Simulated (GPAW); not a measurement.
## CsBr (Pm-3m): ε∞ against the local-field cutoff

The size of the dielectric matrix of CsBr (Pm-3m) is raised step by step, on the same bands.

Cell: a, b, c = 4.286, 4.286, 4.286 Å (primitive vectors), 2 atoms.

Method: GPAW 26.7.0, PBE, RPA, k-mesh 8×8×8, Lorentzian half width 0.15 eV.

Launch of the response step: `OMP_NUM_THREADS=1 python df.py`. The series took 5.0 min in all, its band step included, on 1 thread of Arm Neoverse V1 (shared host).

```tsv
cutoff (eV)	time of the step (s)	ε∞
20	14	2.8587
40	14	2.8508
60	15	2.8369
100	22	2.8297
150	52	?
```

The number of plane waves grows as cutoff^(3/2); a common extrapolation takes the result as linear in its inverse.

Working, on the rows shown:

| x = cutoff^(−3/2) (eV^−3/2) | y = ε∞ |
| --- | --- |
| 0.0111803 | 2.8587 |
| 0.00395285 | 2.8508 |
| 0.00215166 | 2.8369 |
| 0.001 | 2.8297 |

Means: x̄ = 0.0045712, ȳ = 2.844. Σ(x − x̄)(y − ȳ) = 0.0001612, Σ(x − x̄)² = 6.267e-05. Slope = 0.0001612 / 6.267e-05 = 2.572; intercept = ȳ − slope · x̄ = 2.8323. The line misses the rows shown by at most 0.0084.

Q: Fill in the last column of the withheld row.

A: At x = 0.00054433 the line gives y = 2.8337. The run gave 2.8279, so the extrapolation is off by 0.0058, 19 % of the range in the table. The law describes these rows poorly: it misses even the rows shown by over a tenth of the range.

Refitted with all rows, the slope is 2.818 and the intercept 2.8302. The line reaches 2.830 at infinite cutoff, 0.1 % from the last run, while the last two runs differ by 0.06 %. ε∞ moves in steps as shells of reciprocal vectors enter, so the limit is good only to about the larger of these. The cell comes from an older database entry, whose edges can be off by a per cent or so. Excitons are left out; PBE gaps are as a rule too small. The values come from a sum over the points of one k-mesh and carry its error, which grows as the direct gap shrinks. Spin-orbit coupling is left out.

[Logs are printed without paths, hosts, clocks, repeated set-up lines and the standing remarks that a program may print on its own settings, such as how far it seeks lower states.]
